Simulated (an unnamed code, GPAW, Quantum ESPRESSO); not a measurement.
# Ba2BiSb2: valence-band photoemission, part 7 of 8

Aim: the valence spectrum of Ba2BiSb2 from He I to hard X-rays, and which orbitals make each feature.

unnamed code, Quantum ESPRESSO 7.5 and GPAW 26.7.0; DFT, PBE, plane-wave PAW, default files, scalar-relativistic (the session's first sound run).

So far. Step 4 (The same cell in Quantum ESPRESSO): The run ends at a pressure of 0.90 GPa, with forces up to 0.061 eV/Å. Step 7 (Quantum ESPRESSO: bands): Of the bands kept, 2 cross the Fermi level on this path.

## (8) The same cell in GPAW

This step: DFT, PBE, PAW datasets of GPAW, plane waves, scalar-relativistic (GPAW 26.7.0).

GPAW, with its own PAW datasets and plane waves, is a further check on the main run's cell.

Input file run.py:

```python
import json
import numpy as np
from ase import Atoms
from ase.parallel import paropen
from gpaw import GPAW, PW, FermiDirac, Mixer, MixerDif, setup_paths

atoms = Atoms(['Bi', 'Ba', 'Ba', 'Sb', 'Sb'],
              cell=[[-2.4013, 3.8439, 4.95], [2.4013, -3.8439, 4.95], [2.4013, 3.8439, -4.95]],
              scaled_positions=[[0.0, 0.0, 0.0], [0.27979, 0.77979, 0.5], [0.72021, 0.22021, 0.5], [0.2984, 0.5, 0.7984], [0.7016, 0.5, 0.2016]],
              pbc=(True, True, True))
params = dict(mode=PW(420),
              xc='PBE',
              kpts={'size': (8, 8, 8), 'gamma': True},
              occupations=FermiDirac(0.05),
              nbands=-14,
              maxiter=200,
              txt='gs.txt')
atoms.calc = calc = GPAW(**params)
atoms.get_potential_energy()
ef = calc.get_fermi_level()
nk, ns = len(calc.get_ibz_k_points()), calc.get_number_of_spins()
out = dict(free=atoms.get_potential_energy(force_consistent=True), ef=ef, nel=calc.get_number_of_electrons(), cell=atoms.cell[:], frac=atoms.get_scaled_positions(wrap=False),
           eig=[[calc.get_eigenvalues(k, s) for k in range(nk)] for s in range(ns)], forces=atoms.get_forces(apply_constraint=False))
dense = calc.fixed_density(kpts={'size': (12, 12, 12), 'gamma': True}, txt='dos.txt')
out['eig_dense'] = [[dense.get_eigenvalues(k, s) for k in range(len(dense.get_ibz_k_points()))] for s in range(ns)]
dos = dense.dos(shift_fermi_level=False)
e = ef + np.arange(-36, 12, 0.05)
out['e'], out['dos'] = e - ef, dos.raw_dos(e, width=0.1)
kpts = [[0.0, 0.0, 0.0], [0.05, 0.05, -0.05], [0.1, 0.1, -0.1], [0.15, 0.15, -0.15], ..., [0.0, 0.0, 0.0]]  # list cut here
bands = calc.fixed_density(kpts=kpts, symmetry='off', txt='bands.txt', convergence={'bands': -3})
out['band_e'] = [[bands.get_eigenvalues(k, s) for k in range(len(kpts))] for s in range(ns)]
with paropen('out.json', 'w') as f:
    json.dump(out, f, default=lambda a: a.tolist())
```

Started as:

```sh
$ OMP_NUM_THREADS=1 mpirun -n 4 gpaw python run.py > run.log
```

Numbers of over 12 decimals in the logs are rounded to 6 here.

Log:

```text
__  _  _
 | _ |_)|_||  |
 |__||  | ||/\| - 26.7.0

units:  Angstrom and eV
cores:  4
OpenMP: True

Versions:

Paths:

Git-hashes:

OMP_NUM_THREADS: 1

Environment variables:
  GPAW_CPUPY:          False
  GPAW_DEBUG:          False
  GPAW_MPI_BACKEND:    cgpaw
  GPAW_MPI_OPTIONS:    None
  GPAW_NO_C_EXTENSION: False
  GPAW_NO_GPU_MPI:     False
  GPAW_TRACE:          False
  GPAW_USE_GPUS:       False

Input parameters:
  mode=PW(ecut=420.0),
  kpts=MonkhorstPack(size=(8, 8, 8), gamma=True),
  maxiter=200,
  nbands=-14,
  occupations=Occupations(name='fermi-dirac', width=0.05, fixmagmom=False),
  xc=XC(name='PBE')

Diagonalizing LCAO Hamiltonian
Converting LCAO to pw mode

        Sb

          Ba

             Ba

               Sb
       Bi

Atoms  # Å, Bohr magnetons
|   | symbol |        x |        y |         z |    initial magnetic moments |
|---|--------|----------|----------|-----------|-----------------------------|
| 0 |     Bi | 0.000000 | 0.000000 |  0.000000 | ( 0.0000,  0.0000,  0.0000) |
| 1 |     Ba | 2.401300 | 0.000000 |  2.769921 | ( 0.0000,  0.0000,  0.0000) |
| 2 |     Ba | 0.000000 | 3.843900 |  2.180079 | ( 0.0000,  0.0000,  0.0000) |
| 3 |     Sb | 2.401300 | 2.294040 | -0.000000 | ( 0.0000,  0.0000,  0.0000) |
| 4 |     Sb | 0.000000 | 1.549860 |  4.950000 | ( 0.0000,  0.0000,  0.0000) |

Unit cell  # Å
| periodic |         x |         y |         z |  lengths |     angles |
|----------|-----------|-----------|-----------|----------|------------|
|      yes | -2.401300 |  3.843900 |  4.950000 | 6.711506 | 138.071108 |
|      yes |  2.401300 | -3.843900 |  4.950000 | 6.711506 | 110.117963 |
|      yes |  2.401300 |  3.843900 | -4.950000 | 6.711506 |  84.955538 |

Number of symmetries: 8
Symmetry operations  # r_c * U_cc + t_c -> r_c
|   | kind |            matrix            |
|---|------|------------------------------|
| 0 |  σ   |  1, 1, 1,  0, 0,-1,  0,-1, 0 |
| 1 |  E   |  1, 0, 0,  0, 1, 0,  0, 0, 1 |
| 2 |  C2  |  0, 1, 0,  1, 0, 0, -1,-1,-1 |
| 3 |  C2  |  0, 0, 1, -1,-1,-1,  1, 0, 0 |
| 4 |  σ   |  0, 0,-1,  1, 1, 1, -1, 0, 0 |
| 5 |  σ   |  0,-1, 0, -1, 0, 0,  1, 1, 1 |
| 6 |  i   | -1, 0, 0,  0,-1, 0,  0, 0,-1 |
| 7 |  C2  | -1,-1,-1,  0, 0, 1,  0, 1, 0 |

BZ-sampling:
  Number of BZ points: 512
  Number of IBZ points: 95

  Monkhorst-Pack size: [8, 8, 8]
  Monkhorst-Pack shift: [0.0625, 0.0625, 0.0625]

K-points  # in reciprocal-cell coordinates
|     |                                coordinates |     weight |
|-----|--------------------------------------------|------------|
|   0 | (  0.00000000,   0.00000000,   0.00000000) | 0.00195312 |
|   1 | (  0.12500000,  -0.12500000,  -0.12500000) | 0.00390625 |
|   2 | (  0.12500000,  -0.12500000,   0.00000000) | 0.00781250 |
|   3 | (  0.12500000,  -0.12500000,   0.12500000) | 0.00390625 |
|   4 | (  0.12500000,   0.00000000,  -0.12500000) | 0.00781250 |
|   5 | (  0.12500000,   0.00000000,   0.00000000) | 0.00781250 |
|   6 | (  0.12500000,   0.12500000,  -0.12500000) | 0.00390625 |
|   7 | (  0.25000000,  -0.25000000,  -0.25000000) | 0.00390625 |
|   8 | (  0.25000000,  -0.25000000,  -0.12500000) | 0.00781250 |
|   9 | (  0.25000000,  -0.25000000,   0.00000000) | 0.00781250 |
| ... |                                            |            |
|  94 | (  0.50000000,   0.50000000,   0.50000000) | 0.00195312 |

Plane wave coefficients: 3595
Cutoff: 420.0 eV

Spin-components: 1 (collinear spins)
Bands:           46
Projectors:      30
Spin-degeneracy: 2
Datatype:        complex128

  Storage: CPU
  Wave functions: 247_866_400 bytes (61_966_600 per core)
  Projectors: 172_428_800 bytes (43_107_200 per core)

Parallelization:
  kpt:    4
  domain: 1
  band:   1

Density:
  Valence electrons: 65.0
  Components: 1
  Grid points: [32 32 32]
  Charge: 0.0  # |e|

Potential:
  Grid points: [32 32 32]

species:
  Bi:
    name:    Bismuth
    Z:       83.0
    valence: 15
    core:    68
    charge:  0.0  # [|e|]
    file:    Bi.PBE.gz
    compensation charges:
      type: gauss
      rc: 0.38  # [Å]
      lmax: 2
    cutoffs:
      filter: 2.23  # [Å]
      core: 2.33  # [Å]
    projectors
    | kind |    occ | energy [eV] | rcut [Å] |
    |------|--------|-------------|----------|
    |   6s |  2.000 |     -14.385 |    1.286 |
    |   6p |  3.000 |      -4.580 |    1.275 |
    |   5d | 10.000 |     -27.119 |    1.349 |
    |    s |        |      12.827 |    1.286 |
    |    p |        |      22.631 |    1.275 |
    |    d |        |       0.093 |    1.349 |

    Using partial waves for Bi as LCAO basis

  Ba:
    name:    Barium
    Z:       56.0
    valence: 10
    core:    46
    charge:  0.0  # [|e|]
    file:    Ba.PBE.gz
    compensation charges:
      type: gauss
      rc: 0.37  # [Å]
      lmax: 2
    cutoffs:
      filter: 2.06  # [Å]
      core: 2.33  # [Å]
    projectors
    | kind |    occ | energy [eV] | rcut [Å] |
    |------|--------|-------------|----------|
    |   5s |  2.000 |     -33.644 |    1.164 |
    |   6s |  2.000 |      -3.229 |    1.164 |
    |   5p |  6.000 |     -18.744 |    1.164 |
    |    p |        |       0.000 |    1.164 |
    |    d |        |       0.000 |    1.164 |
    |    d |        |      27.211 |    1.164 |

    Using partial waves for Ba as LCAO basis

  Sb:
    name:    Antimony
    Z:       51.0
    valence: 15
    core:    36
    charge:  0.0  # [|e|]
    file:    Sb.PBE.gz
    compensation charges:
      type: gauss
      rc: 0.36  # [Å]
      lmax: 2
    cutoffs:
      filter: 2.23  # [Å]
      core: 2.23  # [Å]
    projectors
    | kind |    occ | energy [eV] | rcut [Å] |
    |------|--------|-------------|----------|
    |   5s |  2.000 |     -12.815 |    1.154 |
    |   5p |  3.000 |      -4.830 |    1.233 |
    |   4d | 10.000 |     -33.514 |    1.196 |
    |    s |        |      14.396 |    1.154 |
    |    p |        |      22.381 |    1.233 |
    |    d |        |      -6.303 |    1.196 |

    Using partial waves for Sb as LCAO basis

Reference energy: -1379967.184471  # eV

eigensolver:
  PPCG
  Converge bands: occupied
  niter=2

density mixing:
  MSR1-Mixer
  Pratt-step length: 0.05
  Maximum mixing coefficient: 0.75
  Old densities: 10
  SVD Regularization: 0.005
  Good broyden scale: 1.0
  Trust region scale: 1.0
  Backstep threshold: 4.0
  History deletion threshold: 6.0
  Fourier metric: weight=20.0, sigma=0.015

occupation numbers:
  Fermi-Dirac:
    width: 0.0500  # eV

poisson solver:
  ecut: 3360.0  # eV

xc functional:
  name: PBE with 2 nearest neighbor stencil

convergence criteria:
- Maximum [total energy] change in last 3 cyles: 0.0005 eV / valence electron
- Maximum integral of absolute [dens]ity change: 0.0001 electrons / valence electron
- Maximum integral of absolute [eigenst]ate change: 4e-08 eV^2 / valence electron
maximum number of iterations: 200

SCF iterations
|iter     |      energy | eigst |  dens |
|---------|-------------|-------|-------|
|iter:   1|  -20.861974 | +0.44 |       |
|iter:   2|  -21.362988 | -0.58 | -1.41 |
|iter:   3|  -21.352595 | -1.77 | -1.47 |
|iter:   4|  -21.269418 | -2.35 | -1.70 |
|iter:   5|  -21.255146 | -3.15 | -1.91 |
|iter:   6|  -21.238771c| -3.31 | -2.14 |
|iter:   7|  -21.238423c| -4.54 | -2.76 |
|iter:   8|  -21.238384c| -4.95 | -3.22 |
|iter:   9|  -21.238385c| -6.08 | -3.85 |
|iter:  10|  -21.238385c| -7.34 | -4.42c|
|iter:  11|  -21.238385c| -7.97c| -5.04c|

Converged in 11 steps
Energy contributions relative to reference atoms: (reference = -1379967.184471)

Energy contributions:
  Kinetic:          22.706615
  Coulomb:         -18.289735
  Zero:             -1.181471
  External:          0.000000
  Xc:              -24.464278
  Entropy:          -0.019033
  Spinorbit:         0.000000
  ----------------------------
  Free energy:     -21.247902
  Extrapolated:    -21.238385

dipole moment: (-9.342285, -14.954737, -19.258031)  # |e|*Ang

Fermi level: 6.892
Eigenvalues  # (at kpt = [0.000, 0.000, 0.000])
| band index |      eig [eV] | occ [0-2] |
|------------|---------------|-----------|
|          0 |       -21.603 |     2.000 |
|        ... |               |           |
|         25 |        -1.416 |     2.000 |
|         26 |         4.150 |     2.000 |
|         27 |         4.860 |     2.000 |
|         28 |         5.092 |     2.000 |
|         29 |         5.365 |     2.000 |
|         30 |         6.117 |     2.000 |
|         31 |         6.117 |     2.000 |
|         32 |         6.233 |     2.000 |
|         33 |         7.228 |     0.002 |
|         34 |         8.065 |     0.000 |
|         35 |         9.371 |     0.000 |
|         36 |         9.429 |     0.000 |
|         37 |        10.327 |     0.000 |
|         38 |        10.411 |     0.000 |
|         39 |        10.958 |     0.000 |
|         40 |        11.168 |     0.000 |
|        ... |               |           |
|         45 |        12.548 |     0.000 |

No gap
No difference between direct/indirect transitions

Forces  # eV/Ang
|        x |        y |        z |
|----------|----------|----------|
| -0.00000 |  0.00000 | -0.00000 |  # Bi   0
|  0.00000 |  0.00000 |  0.03543 |  # Ba   1
| -0.00000 |  0.00000 | -0.03543 |  # Ba   2
|  0.00000 | -0.04396 |  0.00000 |  # Sb   3
| -0.00000 |  0.04396 |  0.00000 |  # Sb   4

  Init:     2.507  # ╸
  Forces:   0.554  #

Max RSS: 741.223  # MiB
```

Numbers from this step:

| Item | Value |
| --- | --- |
| free energy | -21.25 eV |
| Fermi energy | 6.892 eV |
| DOS at the Fermi level | 2.381 states/eV/cell |

The electronic bands at the labelled points (eV, zero at the Fermi level; # counts the bands kept):

| point | #6 | #7 | #8 | #9 | #10 | #11 | #12 | #13 |
| --- | --- | --- | --- | --- | --- | --- | --- | --- |
| Γ | -1.80 | -1.53 | -0.78 | -0.78 | -0.66 | 0.34 | 1.17 | 2.48 |
| halfway | -2.15 | -0.99 | -0.99 | -0.55 | -0.52 | 0.42 | 1.21 | 1.69 |
| X | -2.13 | -1.19 | -0.45 | -0.14 | -0.04 | 0.29 | 1.07 | 1.20 |
| halfway | -1.81 | -1.33 | -1.22 | -0.34 | 0.39 | 0.53 | 1.57 | 1.88 |
| F2 | -2.31 | -1.62 | -1.26 | -1.15 | 1.03 | 1.65 | 2.03 | 2.18 |
| jump to Σ0 | -2.31 | -1.62 | -1.26 | -1.15 | 1.03 | 1.65 | 2.03 | 2.18 |
| halfway | -1.79 | -1.65 | -1.37 | -1.06 | 0.61 | 1.43 | 1.67 | 2.70 |
| Γ | -1.80 | -1.53 | -0.78 | -0.78 | -0.66 | 0.34 | 1.17 | 2.48 |
| halfway | -2.39 | -1.51 | -1.22 | -0.25 | 0.18 | 0.73 | 1.40 | 1.66 |
| Y0 | -2.09 | -1.27 | -0.88 | -0.46 | 0.34 | 0.82 | 1.10 | 1.46 |
| jump to U0 | -2.09 | -1.27 | -0.88 | -0.46 | 0.34 | 0.82 | 1.10 | 1.46 |
| halfway | -2.12 | -1.22 | -0.51 | -0.47 | 0.31 | 0.36 | 1.11 | 1.25 |
| X | -2.13 | -1.19 | -0.45 | -0.14 | -0.04 | 0.29 | 1.07 | 1.20 |
| jump to Γ | -1.80 | -1.53 | -0.78 | -0.78 | -0.66 | 0.34 | 1.17 | 2.48 |
| halfway | -2.11 | -1.58 | -1.24 | -1.03 | 0.57 | 1.09 | 1.61 | 2.35 |
| R | -2.18 | -1.52 | -1.41 | -1.26 | 1.15 | 1.68 | 2.20 | 2.55 |
| halfway | -1.66 | -1.60 | -1.47 | -1.03 | -0.44 | 1.44 | 1.61 | 2.82 |
| W | -2.11 | -1.72 | -1.36 | -1.17 | -0.72 | 0.58 | 1.19 | 3.23 |
| halfway | -2.43 | -1.79 | -1.49 | -0.66 | -0.03 | 1.28 | 1.73 | 2.04 |
| S | -2.17 | -2.09 | -1.39 | -0.15 | 0.31 | 0.90 | 1.53 | 1.80 |
| halfway | -2.02 | -1.84 | -0.99 | -0.55 | -0.02 | 0.78 | 1.21 | 1.75 |
| Γ | -1.80 | -1.53 | -0.78 | -0.78 | -0.66 | 0.34 | 1.17 | 2.48 |

The DOS has structure finer than the step of the table below, so its rows give means over 1 eV, whole bins alone (the curve runs from -23.9 to 3.75 eV). Peaks (eV: height): -22.6: 33.3, -13.2: 32.1, -9.2: 4.93, -8.0: 4.39, -1.6: 7.34, 3.5: 6.68.

DOS against E, zero at the Fermi level; means over each step:

| E (eV) | DOS (states/eV/cell) |
| --- | --- |
| -23 | 9.59 |
| -22 | 0.410 |
| -21 | 0 |
| -20 | 0 |
| -19 | 0 |
| -18 | 0 |
| -17 | 0 |
| -16 | 0 |
| -15 | 0 |
| -14 | 0.774 |
| -13 | 11.2 |
| -12 | 0 |
| -11 | 0.991 |
| -10 | 1.01 |
| -9 | 1.99 |
| -8 | 1.74 |
| -7 | 0.269 |
| -6 | 0 |
| -5 | 0 |
| -4 | 0.734 |
| -3 | 2.85 |
| -2 | 4.06 |
| -1 | 4.24 |
| 0 | 1.99 |
| 1 | 2.40 |
| 2 | 4.12 |
| 3 | 5.15 |

## (9) One cell, several programs

Each program ran the same cell and functional with its own potentials and basis. Levels are from each run's zero of energy.

| quantity | unnamed code | QE | GPAW |
| --- | --- | --- | --- |

(Part 7 of 8 ends here.)

[Logs are printed without paths, hosts, clocks, repeated set-up lines and the standing remarks that a program may print on its own settings, such as how far it seeks lower states.]

[Hosts, paths, dates, database ids (printed as entryN), source tags and the programs' standing remarks are cut or masked in the printed files.]

[Maps of the electrostatic potential energy from the unnamed code leave out the sawtooth potential of an applied field or a dipole correction, so their vacuum need not be flat; work functions include it.]

[Peak lists hold at most the 14 tallest peaks of each spectrum; further lines can be left out.]
